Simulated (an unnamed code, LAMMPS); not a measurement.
## Glassy 82SiO2-11Al2O3-4ZnO-4MgO (mol %) (88 atoms) in motion

How do the atoms of glassy 82SiO2-11Al2O3-4ZnO-4MgO (mol %) (88 atoms) move, and what local order do they keep?

Method: Kohn-Sham DFT, PBE, PAW (set soft_2), plane waves, in the unnamed code.

Most raw output is cut from this account.

### 1. The structure

The cell holds 88 atoms: 23 Si, 6 Al, 1 Zn, 1 Mg and 57 O. Cell: a = 10.522 Å, b = 10.522 Å, c = 10.522 Å, α = 90.0°, β = 90.0°, γ = 90.0°. 88 atoms (23 Si, 6 Al, 1 Zn, 1 Mg, 57 O) placed at random at 2.41 g/cm³, melted at 4000 K for 10 ps at fixed volume with the Morse and Coulomb pair potential with partial charges (Pedone, Malavasi, Menziani, Cormack and Segre, J. Phys. Chem. B 110, 11780 (2006)). Quenched from 4000 K to 300 K at 6 K/ps and fixed volume, held 10 ps at zero pressure.

Before any run, some limits are plain. The quench rate of 6 K/ps far exceeds what a furnace or splat quench reaches, so expect more defects and frozen-in strain than in a real sample. The network of bonds at the start is that of the classical potential that made the cell. The Brillouin zone is sampled at Γ only, in a cell whose shortest periodic width is 11 Å.

### 2. Making the structure

A classical potential supplies the starting structure, since it reaches far longer times than DFT.

This step: classical MD, Morse and Coulomb pair potential with partial charges (Pedone, Malavasi, Menziani, Cormack and Segre, J. Phys. Chem. B 110, 11780 (2006)) (LAMMPS 22 Jul 2025 - Update 4).

Input file in.lmp:

```
# melt-quench of Si23Al6Zn1Mg1O57
units metal
atom_style charge
boundary p p p
region box block 0 10.7658 0 10.7658 0 10.7658
create_box 5 box
mass 1 28.0850   # Si
mass 2 26.9815   # Al
mass 3 65.3800   # Zn
mass 4 24.3050   # Mg
mass 5 15.9990   # O
create_atoms 1 random 23 6748 NULL overlap 1.5 maxtry 2000
create_atoms 2 random 6 6755 NULL overlap 1.5 maxtry 2000
create_atoms 3 random 1 6762 NULL overlap 1.5 maxtry 2000
create_atoms 4 random 1 6769 NULL overlap 1.5 maxtry 2000
create_atoms 5 random 57 6776 NULL overlap 1.5 maxtry 2000
pair_style hybrid/overlay pedone 5.5 coul/long 8.0
pair_coeff * * coul/long
pair_coeff 1 5 pedone 0.340554 2.006700 2.100000 1   # Si-O
pair_coeff 2 5 pedone 0.361581 1.900442 2.164818 0.9   # Al-O
pair_coeff 3 5 pedone 0.001221 3.150679 2.851850 1   # Zn-O
pair_coeff 4 5 pedone 0.038908 2.281000 2.586153 5   # Mg-O
pair_coeff 5 5 pedone 0.042395 1.379316 3.618701 22   # O-O
set type 1 charge 2.4
set type 2 charge 1.8
set type 3 charge 1.2
set type 4 charge 1.2
set type 5 charge -1.2
kspace_style pppm 1.0e-4
neigh_modify delay 0 every 1 check yes
thermo_style custom step time temp pe press density
thermo_modify norm yes
timestep 0.002
thermo 100
# [... 15 lines left out ...]
fix md all nvt temp 4000 300 0.2
run 308333 post no
unfix md
thermo 1666
fix md all npt temp 300 300 0.2 iso 0 0 2
run 5000 post no
unfix md
write_dump all custom glass.dump id type xs ys zs modify sort id
```

Started as:

```console
> lmp -in in.lmp -log none -nocite
```

### 3. Single point at the start

The forces at the start show how far the geometry lies from a minimum of this functional.

Input file input.yaml:

```yaml
crystal:
  lattice:
    - [10.52212, 0.0, 0.0]
    - [0.0, 10.52212, 0.0]
    - [0.0, 0.0, 10.52212]
  atoms:
    - { symbol: Si, position: [0.00322, 0.2995, 0.98328] }
    - { symbol: Si, position: [0.74651, 0.45551, 0.90463] }
    - { symbol: Si, position: [0.04497, 0.27495, 0.68276] }
    - { symbol: Si, position: [0.72473, 0.75814, 0.87153] }
    - { symbol: Si, position: [0.7816, 0.35043, 0.33407] }
    - { symbol: Si, position: [0.17956, 0.50969, 0.11467] }
    - { symbol: Si, position: [0.36948, 0.68285, 0.95523] }
    - { symbol: Si, position: [0.96544, 0.85398, 0.72724] }
[... 76 atom lines left out ...]
    - { symbol: O, position: [0.42464, 0.60154, 0.84076] }
    - { symbol: O, position: [0.46164, 0.74067, 0.06086] }
    - { symbol: O, position: [0.10219, 0.80205, 0.76481] }
    - { symbol: O, position: [0.67237, 0.35396, 0.23437] }
kpoints:
  mp_grid: { grid: [1, 1, 1] }
hamiltonian:
  xc: pbe
scf:
  occupations: { method: gaussian, width: 0.025 }
output:
  forces: true
```

Started as:

```console
> dft run input.yaml --threads 4 --pin off --max-ram 8192MiB --backend cpu --events-out ev --progress --plain --runs-dir out
```

Elapsed: 11 s, on 4 threads of Intel Xeon Platinum 8375C at 2.90GHz (Ice Lake), shared host; peak memory 1.5 GiB.

The run gave:

```yaml
free_energy: -55522.5651 eV
free_energy_per_atom: -630.9382 eV/atom
scf_cycles: 9
r_m_s_force_component: 1.221 eV/Å
longest_force: 4.707 eV/Å
fermi_energy: 4.958 eV
```

The r.m.s. force component of 1.2 eV/Å sets the starting point.

Neighbours are counted within 2.16 Å (O-Si), 2.33 Å (O-Al), 2.58 Å (O-Mg), 2.50 Å (O-Zn).

Length of the force by element and coordination:

```
element  coordination  atoms  mean length of the force (eV/Å)  spread  least  most
     Al           all      6                             1.35   0.705  0.646  2.45
     Mg           all      1                             1.14       0   1.14  1.14
      O           all     57                             1.72   0.852  0.344  4.11
      O             2     49                             1.73   0.862  0.344  4.11
      O             3      7                             1.74   0.824  0.957  3.16
      O             4      1                             1.21       0   1.21  1.21
     Si           all     23                             2.43    1.08  0.851  4.71
     Zn           all      1                             2.41       0   2.41  2.41
```

### 4. Dynamics at 600 K

A Langevin thermostat couples each atom to a heat bath, at the price of damped dynamics. The time step is 1.0 fs.

input.yaml, as its differences from that of step 3:

```diff
@@ -15 +15,8 @@
   forces: true
+md:
+  timestep: 1.0
+  n_steps: 330
+  ensemble: nvt_langevin
+  temperature: 600
+  initial_velocities: maxwell_boltzmann
+  seed: 1046
```

Wall time 35 min (4 threads); peak memory 1.6 GiB; 2.1 h of CPU time.

The program notes that it switched symmetry off.

The trajectory, sampled:

| time (fs) | T (K) | potential (meV/atom) |
| --- | --- | --- |
| 0.0 | 593 | 0.0 |
| 22.0 | 645 | -1.8 |
| 44.0 | 561 | 21.9 |
| 66.0 | 628 | 10.7 |
| 88.0 | 638 | 13.6 |
| 110.0 | 657 | 11.0 |
| 132.0 | 637 | 13.6 |
| 154.0 | 646 | 6.8 |
| 176.0 | 563 | 11.7 |
| 198.0 | 621 | 5.3 |
| 220.0 | 524 | 13.3 |
| 242.0 | 542 | 11.9 |
| 264.0 | 585 | 0.0 |
| 286.0 | 515 | 6.0 |
| 308.0 | 567 | 4.2 |
| 330.0 | 606 | 7.6 |

Mean square displacement from the first frame to the last: Si 0.041 Å², Al 0.056 Å², Zn 0.033 Å², Mg 0.79 Å², O 0.097 Å².

Table of mean square displacement by time lag:

| time lag (fs) | Al (Å²) | Mg (Å²) | O (Å²) | Si (Å²) | Zn (Å²) |
| --- | --- | --- | --- | --- | --- |
| 1.0 | 5.5e-5 | 5.5e-5 | 9.3e-5 | 5.6e-5 | 2.2e-5 |
| 7.0 | 0.00255 | 0.00260 | 0.00426 | 0.00254 | 0.00108 |
| 14.0 | 0.00908 | 0.00971 | 0.0144 | 0.00829 | 0.00421 |
| 28.0 | 0.0257 | 0.0327 | 0.0372 | 0.0178 | 0.0158 |
| 35.0 | 0.0334 | 0.0463 | 0.0484 | 0.0205 | 0.0238 |
| 42.0 | 0.0406 | 0.0604 | 0.0592 | 0.0232 | 0.0329 |
| 48.0 | 0.0466 | 0.0725 | 0.0673 | 0.0258 | 0.0412 |
| 55.0 | 0.0532 | 0.0864 | 0.0748 | 0.0291 | 0.0513 |
| 69.0 | 0.0639 | 0.113 | 0.0864 | 0.0349 | 0.0712 |
| 76.0 | 0.0676 | 0.126 | 0.0915 | 0.0368 | 0.0802 |
| 83.0 | 0.0705 | 0.138 | 0.0962 | 0.0382 | 0.0883 |
| 89.0 | 0.0726 | 0.148 | 0.1000 | 0.0397 | 0.0949 |
| 96.0 | 0.0748 | 0.157 | 0.104 | 0.0420 | 0.102 |
| 110.0 | 0.0781 | 0.169 | 0.113 | 0.0469 | 0.116 |
| 117.0 | 0.0787 | 0.173 | 0.116 | 0.0484 | 0.122 |
| 124.0 | 0.0786 | 0.175 | 0.119 | 0.0493 | 0.127 |
| 130.0 | 0.0784 | 0.178 | 0.121 | 0.0501 | 0.131 |
| 137.0 | 0.0784 | 0.182 | 0.123 | 0.0510 | 0.135 |
| 151.0 | 0.0780 | 0.199 | 0.127 | 0.0522 | 0.137 |
| 158.0 | 0.0766 | 0.214 | 0.128 | 0.0524 | 0.135 |
| 165.0 | 0.0743 | 0.231 | 0.129 | 0.0525 | 0.132 |

Over the second half of 330 fs the temperature averages 581 K with swings of 40 K r.m.s. From first frame to last Mg has the largest mean square displacement, 0.79 Å² at the end; the farthest move is 0.89 Å. The count of bonds goes from 123 in the first frame to 125 in the last, by one set of cutoffs: 2 pairs passed out of them and 4 came within. The run spans 0.33 ps, too short for its means to be equilibrium values.

### 5. Distances and neighbours late in the run

The g(r) is a mean over the second half; what follows it is taken at the last frame.

Bonds before and after, by the cutoffs listed below:

| pair | bonds before | bonds after | mean before (Å) | mean after (Å) | spread before (Å) | spread after (Å) |
| --- | --- | --- | --- | --- | --- | --- |
| O-Si | 92 | 93 | 1.614 | 1.645 | 0.065 | 0.085 |
| O-Al | 24 | 25 | 1.754 | 1.835 | 0.081 | 0.140 |
| O-Mg | 3 | 4 | 2.058 | 2.132 | 0.098 | 0.221 |
| O-Zn | 4 | 3 | 2.081 | 1.955 | 0.076 | 0.187 |

Density 2.58 g/cm³, 13.24 Å³ an atom.

Mean of 14 frames. g(r), total and by pair (bins of 0.2 Å):

| r (Å) | total | O-O | O-Si | O-Al | O-Mg | O-Zn | Si-Si |
| --- | --- | --- | --- | --- | --- | --- | --- |
| 1.40 | 0.01 | 0.00 | 0.03 | 0.00 | 0.00 | 0.00 | 0.00 |
| 1.60 | 3.71 | 0.00 | 10.53 | 1.64 | 0.00 | 0.00 | 0.00 |
| 1.80 | 1.22 | 0.00 | 1.52 | 7.19 | 1.92 | 2.79 | 0.00 |
| 2.00 | 0.21 | 0.00 | 0.07 | 1.29 | 2.25 | 2.59 | 0.00 |
| 2.20 | 0.07 | 0.01 | 0.02 | 0.28 | 0.85 | 1.81 | 0.00 |
| 2.40 | 0.29 | 0.61 | 0.02 | 0.13 | 1.02 | 0.40 | 0.00 |
| 2.60 | 1.50 | 3.47 | 0.03 | 0.23 | 0.52 | 0.44 | 0.02 |
| 2.80 | 1.25 | 2.48 | 0.07 | 0.29 | 0.97 | 0.30 | 0.85 |
| 3.00 | 0.89 | 1.18 | 0.23 | 0.22 | 0.45 | 0.32 | 2.64 |
| 3.20 | 0.83 | 0.63 | 0.44 | 0.45 | 0.23 | 0.29 | 3.33 |
| 3.40 | 0.73 | 0.54 | 0.94 | 0.86 | 0.25 | 0.59 | 0.18 |
| 3.60 | 0.88 | 0.62 | 1.40 | 0.93 | 0.98 | 0.91 | 0.12 |
| 3.80 | 1.09 | 0.71 | 1.77 | 1.25 | 1.77 | 1.37 | 0.23 |
| 4.00 | 1.22 | 0.78 | 1.76 | 1.72 | 2.00 | 1.56 | 0.65 |
| 4.20 | 1.27 | 0.75 | 1.77 | 2.08 | 1.90 | 1.42 | 1.07 |
| 4.40 | 1.09 | 0.88 | 1.12 | 1.45 | 1.65 | 1.53 | 1.69 |
| 4.60 | 0.94 | 1.04 | 0.71 | 1.05 | 1.33 | 1.21 | 1.29 |
| 4.80 | 0.97 | 1.21 | 0.63 | 0.70 | 0.73 | 0.81 | 1.54 |
| 5.00 | 1.04 | 1.50 | 0.60 | 0.54 | 0.28 | 0.47 | 1.19 |
| 5.20 | 1.06 | 1.43 | 0.77 | 0.67 | 0.53 | 0.60 | 1.11 |

Bonds by pair of elements; cutoffs follow the first minimum of g(r), held within bounds set by covalent radii, and pairs that aren't listed don't count as bonded:

```csv
pair A-B,cutoff (Å),bonds,mean length (Å),spread (Å),shortest (Å),B about A,A about B
O-Si,2.16,93,1.65,0.085,1.52,1.63,4.04
O-Al,2.38,25,1.83,0.14,1.62,0.439,4.17
O-Mg,2.42,4,2.13,0.221,1.89,0.07,4
O-Zn,2.43,3,1.96,0.187,1.81,0.053,3
```

How many atoms have how many bonded neighbours:

```csv
element,mean,2,3,4,5
Al,4.17,0,0,5,1
Mg,4,0,0,1,0
O,2.19,46,11,0,0
Si,4.04,0,0,22,1
Zn,3,0,1,0,0
```

Bond angles (no mean is given where the spread exceeds 20°):

| angle | count | mean (°) | spread (°) |
| --- | --- | --- | --- |
| O-Si-O | 142 | 109 | 9.5 |
| O-Al-O | 40 | 108 | 17.5 |
| Si-O-Si | 38 | 142 | 14.5 |
| Al-O-Si | 23 | - | - |
| Al-O-Al | 6 | 118 | 18.6 |

Oxygen atoms by the number of network formers (Si, P, Ge, B, Al, As, Ga) bound to them:

| network formers bound to O | O atoms | per cent |
| --- | --- | --- |
| 0 | 0 | 0 |
| 1 | 2 | 3.5 |
| 2 | 49 | 86 |
| 3 | 6 | 10.5 |

Network units: each former by its oxygen neighbours and how many of them bridge to another former:

| former | O neighbours | bridging O | atoms |
| --- | --- | --- | --- |
| Si | 4 | 3 | 1 |
| Si | 4 | 4 | 21 |
| Si | 5 | 4 | 1 |
| Al | 4 | 4 | 5 |
| Al | 5 | 5 | 1 |

Bond length by coordination (bonds to H left out):

```
element  coordination  atoms  mean bond length (Å)
     Al             4      5                  1.83
     Al             5      1                  1.87
      O             2     46                  1.65
      O             3     11                  1.86
     Si             4     22                  1.64
     Si             5      1                  1.80
```

Rings of the network by King's shortest-path rule, up to 12 atoms, one path for each pair of neighbours; H, halogens, alkali and alkaline-earth atoms are left out, and the last column divides by all other atoms, bonded or not:

```
ring size (atoms)  rings  per network atom
                4      2             0.023
                6      2             0.023
                8      9             0.103
               10     22             0.253
               12     23             0.264
```

With the cutoffs above, 83 % of Al atoms have 4, all Mg atoms have 4, 81 % of O atoms have 2 and 96 % of Si atoms have 4 bonded neighbours. The O-Si-O angle averages 109° with a spread of 10°. Counting bonds to Si and Al alone, not to Zn, 86 % of the oxygens join two of these atoms and 4 % one; 10 % join three. The commonest Si unit has 4 oxygens, 4 of them shared with other formers (21 of 23 atoms). Rings of 12 atoms are the most common (40 % of those counted); sizes run from 4 to 12, where the search stops.

### 6. Single point at the last frame

The last frame is solved once more, with the analyses that the dynamics left out.

Input file input.yaml:

```yaml
crystal:
  lattice:
    - [10.52212, 0.0, 0.0]
    - [0.0, 10.52212, 0.0]
    - [0.0, 0.0, 10.52212]
  atoms:
    - { symbol: Si, position: [0.99705, 0.30223, 0.9571] }
    - { symbol: Si, position: [0.75153, 0.45306, 0.88363] }
    - { symbol: Si, position: [0.02924, 0.26998, 0.66829] }
    - { symbol: Si, position: [0.72333, 0.75456, 0.86106] }
    - { symbol: Si, position: [0.76788, 0.35448, 0.31028] }
    - { symbol: Si, position: [0.16121, 0.50585, 0.1143] }
    - { symbol: Si, position: [0.3501, 0.66072, 0.94611] }
    - { symbol: Si, position: [0.94976, 0.86304, 0.71388] }
[... 76 atom lines left out ...]
    - { symbol: O, position: [0.42554, 0.58108, 0.8404] }
    - { symbol: O, position: [0.42513, 0.73259, 0.06631] }
    - { symbol: O, position: [0.07962, 0.8008, 0.74819] }
    - { symbol: O, position: [0.67333, 0.33909, 0.18947] }
kpoints:
  mp_grid: { grid: [1, 1, 1] }
hamiltonian:
  xc: pbe
scf:
  occupations: { method: gaussian, width: 0.025 }
output:
  forces: true
  stress: true
  populations: intrinsic
  dos:
    method: { smearing: { sigma: 0.1 } }
    de: 0.1
    projected: { site_lists: { Al: [Al], Mg: [Mg], O: [O], Si: [Si], Zn: [Zn] } }
  eigenvalues: true
  write_density: true
  write_potential: true
  volumetric_format: npy
  elf: true
```

The job ended after 15 s (4 threads; peak memory 1.5 GiB).

The run gave:

* free energy: -55521.8975 eV
* free energy per atom: -630.9307 eV/atom
* SCF cycles: 9
* pressure: 1.985 GPa
* r.m.s. force component: 1.31 eV/Å
* longest force: 5.084 eV/Å
* Fermi energy: 5.093 eV
* gap (highest filled to lowest empty level): 3.597 eV

Neighbours are counted within 2.16 Å (O-Si), 2.38 Å (O-Al), 2.42 Å (O-Mg), 2.43 Å (O-Zn), the cutoffs taken from the dynamics.

Length of the force by element and coordination:

```
element  coordination  atoms  mean length of the force (eV/Å)  spread  least   most
     Al           all      6                             1.88   0.925   1.16   3.87
     Al             4      5                             2.00   0.973   1.16   3.87
     Al             5      1                             1.31       0   1.31   1.31
     Mg           all      1                            0.609       0  0.609  0.609
      O           all     57                             1.75   0.914  0.301   4.60
      O             2     46                             1.79   0.950  0.301   4.60
      O             3     11                             1.59   0.725  0.800   3.21
     Si           all     23                             2.69    1.26  0.794   5.08
     Si             4     22                             2.58    1.18  0.794   4.93
     Si             5      1                             5.08       0   5.08   5.08
     Zn           all      1                            0.846       0  0.846  0.846
```

(Continued in part 2 of 2.)

[Logs are printed without paths, hosts, clocks, repeated set-up lines and the standing remarks that a program may print on its own settings, such as how far it seeks lower states.]

[Hosts, paths, dates, database ids (printed as entryN), source tags and the programs' standing remarks are cut or masked in the printed files.]
